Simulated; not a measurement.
# CaO (Fm-3m): In_Ca, q = +1, part 2 of 2

Wanted: the geometry of In_Ca at charge +1 in CaO (Fm-3m), and the states that it brings. We take a cell of 54 host atoms with 1 Ca taken out and 1 In put in.

Plane-wave PAW DFT, r2SCAN; relaxation and single points of a defect supercell at fixed charge in a uniform background.

So far: Set-up; Relaxing the atoms, r2SCAN.

**3. Levels and charges at this geometry**

Level of this step: plane-wave PAW DFT, r2SCAN; single point of a charged defect supercell on the structure relaxed with r2SCAN; PAW set soft_1.

The relaxed structure is kept and the sampling changed to a 2×2×2 shifted mesh. This run also reports how far each state near the gap is spread.

The sampling is now a 2×2×2 shifted mesh.

qp1.point/input.yaml

```yaml
crystal:
  checkpoint: "../qp1.relax.run"
  host: checkpoint
total_charge: 1
basis:
  ecutwfc: 500
  xc_grid: 2
hamiltonian:
  xc: r2scan
  pseudopotentials: { kind: paw, paw: { folder: soft_1 } }
kpoints:
  mp_grid: { grid: [2, 2, 2], shift: [0.5, 0.5, 0.5] }
scf:
  occupations: { method: fermi_dirac, width: 0.01 }
  max_iter: 80
output:
  forces: true
  eigenvalues: true
  charged_corrections:
    epsilon: 3.85
    static_epsilon: 16.67
    defect_position: [0.666667, 0.666667, 0.333333]
  eigenstates: { localisation: true }
  populations: true
  band_densities: [{ bands: [v1, v1] }, { bands: [c1, c1] }]
  write_density: true
  write_potential: true
  volumetric_format: npy
  elf: true
checkpoint:
  read: "../qp1.relax.run"
  write: "../qp1.point.run"
  compress: false
  write_wavefunctions: false
  write_every: 100000
```

Launch:

```
> dft run input.yaml --threads 4 --pin off --max-ram 7536MiB --backend cpu --events-out ev --progress --plain --runs-dir out
```

Numbers of over 12 decimals in the logs are rounded to 6 here.

Log:

```text
[...]
crystal.checkpoint: the structure is that of <dir>, a `relax` run, at its step 5: its result, under r2scan at a charge of 1 e; 54 atoms read, 0 with a starting moment; crystal.structure_sha256 for this input is
[...]
Crystal: 54 atoms, lattice volume = 744.345 Å³
Basis set: ecut = 500 eV, 18883 PW (Γ), exchange–correlation on 150×150×150 points (8 copies of the dense FFT grid, shifted against one another)
Bands: 271, of which v1, the nominal top of the filled ones, is band 217 counted from 1 (216 counted from 0)
Symmetry: 1 space group operations
[...]
k-points: 4 of 8 (time reversal used)
[...]
SCF iter   6: F=-68437.124794 eV  HF=-68437.124794 eV  |F-HF|=2.75e-9  |Δ(HF+E_count)|=   3.57e-8  Δρ=1.36e-6  dr2=9.33e-9  dr2_τ=1.82e-9  ethr=2.30e-11  ⟨swp⟩=18.0  Hψ=9260  notcnv=0
SCF 1 converged in 6 iterations: F = -68437.124794 eV  dr2 = 9.33e-9
[...]
SCF converged after 6 iterations
Free energy (F): -68437.124794 eV
[...]
Internal energy: -68437.124794 eV  (E = F + TS)
E sigma→0 (E₀):  -68437.124794 eV
Fermi energy:    9.682893 eV
[...]
--- Forces (eV/Å), atoms counted from 1 ---
  atom   1  Ca     0.00880479     0.00980610     0.00279562
  atom   2  O      0.00019222    -0.00070834    -0.00064997
  [... 10 atoms left out ...]
  atom  13  Ca     0.00559129     0.00152994    -0.00523242
  [... 14 atoms left out ...]
  atom  28  O      0.00877055     0.00931593    -0.00642257
  [... 3 atoms left out ...]
  atom  32  O      0.01334329    -0.00730117     0.00903336
  [... 1 atom left out ...]
  atom  34  O      0.00826455    -0.01142293    -0.00766799
  [... 9 atoms left out ...]
  atom  44  O     -0.00611890     0.01238676     0.00663132
  atom  45  Ca     0.00463338     0.00455758     0.00302932
  atom  46  O     -0.01103334     0.00586765    -0.00996427
  [... 2 atoms left out ...]
  atom  49  Ca     0.00513208     0.00326620     0.00179594
  atom  50  O     -0.00629370    -0.00871302     0.00620973
  atom  51  In    -0.00009805     0.00015592     0.00099396
  [... 3 atoms left out ...]
  max |Σ_I F_I| component: 7.68e-2 eV/Å
--- Charged-cell corrections in eV (Makov–Payne, q = +1.000 e, ε = 3.850 of the electrons, 16.670 with the ions) ---
[...]
E_corr1          = +0.595995  (monopole, q²α_M/2εL)
  F Makov-Payne    = n/a  (the rows are of the electrons' constant alone; dft place-levels tells what screens the charge)
[...]
--- Band table (eV) ---
[...]
[... further k-points left out ...]
--- Löwdin populations: 54 sites ---
  site symbol       q [e]
     0     Ca      8.3314
     1      O      7.3626
  [... 10 atoms left out ...]
    12     Ca      8.3224
  [... 14 atoms left out ...]
    27      O      7.2063
  [... 3 atoms left out ...]
    31      O      7.2063
  [... 1 atom left out ...]
    33      O      7.2063
  [... 9 atoms left out ...]
    43      O      7.2063
    44     Ca      8.3223
    45      O      7.2063
  [... 2 atoms left out ...]
    48     Ca      8.3223
    49      O      7.2064
    50     In     12.1240
  [... 3 atoms left out ...]
  spilling = 0.017252 (of n_electrons = 434.000000)
--- Band densities, each state counted as filled ---
  window                                       electrons  max residual (eV)  cut levels
  bands: [v1, v1]                               2.000000             1.3e-9           1
  bands: [c1, c1]                               2.000000             8.1e-5           0
```

The job ended after 1.9 min (4 threads of Arm Neoverse V1, shared host; peak memory 4.7 GiB; 7.1 min of CPU time).

The column dr2 measures how far the density is from self-consistency, as an energy; F and HF (Harris–Foulkes) agree once it is small.

Under r2SCAN at a 2×2×2 shifted mesh the largest force component on this structure is 0.01 eV/Å.

From eigenstates.tsv, first k-point; energies on the run's zero. The participation number counts the atoms that a state is spread over, of 54; bands count from 0.

| spin | band | energy (eV) | occupation | participation | largest share on | share |
| --- | --- | --- | --- | --- | --- | --- |
| both | 211 | 7.163 | 2.00 | 19.6 | O54 | 0.08 |
| both | 212 | 7.163 | 2.00 | 20.5 | O26 | 0.09 |
| both | 213 | 7.163 | 2.00 | 20.1 | O26 | 0.09 |
| both | 214 | 7.281 | 2.00 | 24.3 | O8 | 0.06 |
| both | 215 | 7.427 | 2.00 | 25.2 | O52 | 0.05 |
| both | 216 | 7.427 | 2.00 | 25.2 | O26 | 0.05 |
| both | 217 | 11.932 | 0.00 | 9.7 | In51 | 0.27 |
| both | 218 | 12.269 | 0.00 | 44.3 | Ca1 | 0.03 |
| both | 219 | 12.269 | 0.00 | 44.3 | Ca11 | 0.03 |
| both | 220 | 12.302 | 0.00 | 44.6 | Ca1 | 0.03 |
| both | 221 | 12.720 | 0.00 | 43.3 | Ca1 | 0.03 |

Under r2SCAN at the first k-point of a 2×2×2 shifted mesh, the highest filled state is spread over 25 of 54 atoms, and the lowest empty one, 4.51 eV above it, is spread over 10 of 54 atoms.

Valence electrons by atom (Löwdin), nearest atoms first, with the excess over far atoms of the same element, which can also hold differences between inequivalent host sites (the log counts sites from 0):

| atom | distance from the centre (Å) | electrons | excess |
| --- | --- | --- | --- |
| In51 | 0.01 | 12.124 | - |
| O44 | 2.27 | 7.206 | -0.156 |
| O32 | 2.28 | 7.206 | -0.156 |
| O28 | 2.28 | 7.206 | -0.156 |
| O50 | 2.28 | 7.206 | -0.156 |
| O46 | 2.28 | 7.206 | -0.156 |
| O34 | 2.29 | 7.206 | -0.156 |
| Ca49 | 3.39 | 8.322 | -0.011 |

Smooth density of the highest filled band in the ac plane at fractional y = 0.667, through the centre, with atoms of Ca and In within 0.45 Å of it.

Ten steps, logarithmic in the rise over the least value, from '_' (0.02 × 1e-3 Å⁻³) to '@' (1.64 × 1e-3 Å⁻³), each cell a mean:
```
%%%%%%********++**%%@@@@##++++++++++**##@@%%**##%%%%##**##
####**++**%%%%##++**%%%%**++**####**==++%%%%**##%%@@@@##++
++**++::++##%%%%##++****++--++##%%##++==++**====##@@@@%%**
++**##**--==##%%##++**%%%%**==++####**==++****====##%%%%##
++##%%%%**==--****++**%%@@%%##====**++==++######++==**##**
++**%%%%%%**====##**++##@@@@%%##==**##++++**######====####
##++**######**##%%%%##**##%%%%##**%%@@##==++**##**++##@@@@
@@%%**++++++++##%%%%%%##++**##**++##%%%%##**++++++++**%%@@
@@@@%%**######****######++==========++##%%%%****####****##
%%%%##**##%%@@%%******++--==++****====++##**++##%%@@%%##**
++**++--**%%@@@@%%**++==----++******++====----++%%@@@@%%**
++******==++%%%%%%##++++++==--==++**++======----++%%%%%%##
++**####**====**##**++++****++::::==--::==++++--::++**##**
++++##%%##**==++##**====******==____::..::==++++==::==****
##++++********##@@%%**--==++++==::--++++--::========++##%%
%%##++==++====**%%%%##**======--__==**##**--__--======##%%
%%@@%%++++++++====##%%%%++======--..==****++::--==++====**
##%%##++**####**++**####++--==++++==::--==::__--++****====
******====**####**++++**++--::==++++--..::::..::++****++==
**%%%%##====**##**++**%%%%##++::======--==++==----++**++==
**%%@@@@##++==++**++**%%@@@@##++::--====++******==--======
++##@@@@@@##++++##****##@@@@%%##====++====++****++==::==++
##**##%%%%##**##@@@@##**##%%%%##**##%%##==--==++++====++##
%%%%**++****++##@@@@@@##******++++##%%%%##**==++++++++##%%
```
Columns run along a (10.2 Å), rows up along c (10.2 Å). Atoms in or near the plane, at fractional coordinates: Ca at (0.00, 0.00), Ca at (0.00, 0.33), Ca at (0.00, 0.67), Ca at (0.33, 0.00), Ca at (0.33, 0.33), Ca at (0.33, 0.67), Ca at (0.67, 0.00), In at (0.67, 0.33), Ca at (0.67, 0.67).

Smooth density of the lowest empty band in the ac plane at fractional y = 0.667, through the centre, with atoms of Ca and In within 0.45 Å of it.

Ten even steps from '0' (-2.16 × 1e-2 Å⁻³) to '9' (2.20 × 1e-2 Å⁻³), each cell a mean:
```
66655555666665555566665555566
66655555566655555556665555555
55555555555555555555555555555
55555555555555555555555555555
55555555555555555555555555555
55555555555555555555555555566
66555556666555555666655555566
66655555666655555666665555566
66655555667765555566665555566
66655555566655555556665555555
55555555555555555555555555555
55555555555555555555555555555
55555555555555567777655555555
55555555655555579999865555566
65555556666555579966997555566
66555555666655569930399655566
66655555666665567973379765556
66655555556655556799899765555
55555555555555555568998755555
55555555555555555556666655555
55555555555555555555555555555
55555555655555555555555555555
66555556666555555666655555566
66555556666655555666665555566
```
Columns run along a (10.2 Å), rows up along c (10.2 Å). Atoms in or near the plane, at fractional coordinates: Ca at (0.00, 0.00), Ca at (0.00, 0.33), Ca at (0.00, 0.67), Ca at (0.33, 0.00), Ca at (0.33, 0.33), Ca at (0.33, 0.67), Ca at (0.67, 0.00), In at (0.67, 0.33), Ca at (0.67, 0.67).

Electrostatic potential energy in the ac plane at fractional y = 0.667, through the centre, with atoms of Ca and In within 0.45 Å of it. With pseudopotentials it is smooth inside the atoms' cores, unlike the true potential.

Ten even steps from '_' (-57 eV) to '@' (12 eV), each cell a mean:
```
__..==%%@@@@@@%%++..__::**%%@@@@@@##--____--##@@@@@@@@**::
++==**%%@@@@@@@@%%**====##%%@@@@@@@@%%**==++##@@@@@@@@@@##
%%%%%%@@@@@@@@@@@@@@%%%%%%@@@@@@@@@@@@@@%%%%%%@@@@@@@@@@@@
@@@@@@@@@@@@@@@@@@@@@@@@@@@@@@@@@@@@@@@@@@@@@@@@@@@@@@@@@@
@@@@@@@@@@@@@@@@@@@@@@@@@@@@@@@@@@@@@@@@@@@@@@@@@@@@@@@@@@
%%@@@@@@@@@@%%##**##%%@@@@@@@@@@%%##**##%%@@@@@@@@@@%%####
--**%%@@@@@@%%**::::==##@@@@@@@@%%==::::++%%@@@@@@@@##--..
__::**@@@@@@@@**..____--%%@@@@@@%%++______++%%@@@@@@##--__
__..++%%@@@@@@%%++..__::**%%@@@@@@##==____--##@@@@@@@@**::
++==**%%@@@@@@@@%%**==++##%%@@@@@@@@%%**==++##@@@@@@@@@@##
%%%%%%@@@@@@@@@@@@@@%%%%%%@@@@@@@@@@@@@@%%%%%%@@@@@@@@@@@@
@@@@@@@@@@@@@@@@@@@@@@@@@@@@@@@@@@@@@@@@@@@@@@@@@@@@@@@@@@
@@@@@@@@@@@@@@@@@@@@@@@@@@@@@@@@@@%%@@@@@@@@@@@@@@@@@@@@@@
%%@@@@@@@@@@%%##**##%%@@@@@@@@@@##******%%@@@@@@@@@@%%####
--**%%@@@@@@%%**::::==##@@@@@@@@##======++##@@@@@@@@##--..
__::**@@@@@@@@**..____--%%@@@@@@##++======++%%@@@@@@##--__
__..==%%@@@@@@%%++..__::**@@@@@@@@##========**@@@@@@@@**::
++==**%%@@@@@@@@%%**====##%%@@@@@@@@##++==++**%%@@@@@@@@##
%%%%%%@@@@@@@@@@@@@@%%%%%%@@@@@@@@@@@@%%####%%@@@@@@@@@@@@
@@@@@@@@@@@@@@@@@@@@@@@@@@@@@@@@@@@@@@@@@@@@@@@@@@@@@@@@@@
@@@@@@@@@@@@@@@@@@@@@@@@@@@@@@@@@@@@@@@@@@@@@@@@@@@@@@@@@@
%%@@@@@@@@@@%%##**##%%@@@@@@@@@@%%##**##%%@@@@@@@@@@%%####
--**%%@@@@@@%%**::::==##@@@@@@@@%%==::::++%%@@@@@@@@##--..
__::**@@@@@@@@**..____--%%@@@@@@%%++____..++%%@@@@@@##--__
```
Columns run along a (10.2 Å; values clipped at the 3rd and 97th percentile), rows up along c (10.2 Å). Atoms in or near the plane, at fractional coordinates: Ca at (0.00, 0.00), Ca at (0.00, 0.33), Ca at (0.00, 0.67), Ca at (0.33, 0.00), Ca at (0.33, 0.33), Ca at (0.33, 0.67), Ca at (0.67, 0.00), In at (0.67, 0.33), Ca at (0.67, 0.67).

From the caveats of place-levels on the r2SCAN run of this state at a 2×2×2 shifted mesh, each cut to its opening words:

- charge +1: it parts from the run at its places by a charge that spreads by about 3 Å along one vector (1.4 Å or more is wide), by its potential at epsilon 3.85, taken for [...]
- charge +1: its alignment with the host at atomic sites is doubtful: the cell is too small to show whether the defect's potential has decayed: take a larger one

**4. Outcome**

- charge: +1
- total moment: none, the run has no spin polarisation
- energy gained in the first finished relaxation of this state as set up: 1.11 eV, from the randomly displaced start
- largest displacement from the ideal sites: 0.12 Å
- neighbours of In51: O 2.28, O 2.28, O 2.28, O 2.28, O 2.28, O 2.28 Å
- move of In51 off its site: 0.00 Å
- highest filled state at the first k-point: spread over 25 of 54 atoms
- lowest empty state at the first k-point: 4.51 eV above it, spread over 10 of 54 atoms

At charge +1 the cell relaxes by 1.11 eV from its start (a figure that depends in part on that start) in its first finished relaxation; after the last one (r2SCAN) atoms stand up to 0.12 Å from the ideal sites; at the first k-point the highest filled state is spread over 25 of 54 atoms and the lowest empty one lies 4.51 eV above it. place-levels (r2SCAN) holds charge +1 at 0 μB, and puts (+1/0) at 3.59 eV (no change of the lowest state) above the valence top, with a gap of 4.20 eV. The energy fell by 1.109 eV from the randomly displaced start; against the sites as typed, O34 ends farthest off, by 0.12 Å, once the mean shift is taken out. Against a neutral run at the same places, place-levels reads the difference in charge as wide (3.01 Å where it is widest against the cell, wide from 1.44 Å); the carrier so read can be that of either run. What this leaves open: r2SCAN makes the gap too small and tends to spread out bound carriers; spin–orbit coupling, which can matter with heavy atoms, is left out.

[Logs are printed without paths, hosts, clocks, repeated set-up lines and the standing remarks that a program may print on its own settings, such as how far it seeks lower states.]

[Hosts, paths, dates, database ids (printed as entryN), source tags and the programs' standing remarks are cut or masked in the printed files.]

[A defect's name tells the site on which it was built; relaxed atoms can leave that site.]

[For some hosts the program warned that the k-mesh of the response run may be too coarse for force constants and the static dielectric constant; such warnings are not shown here.]
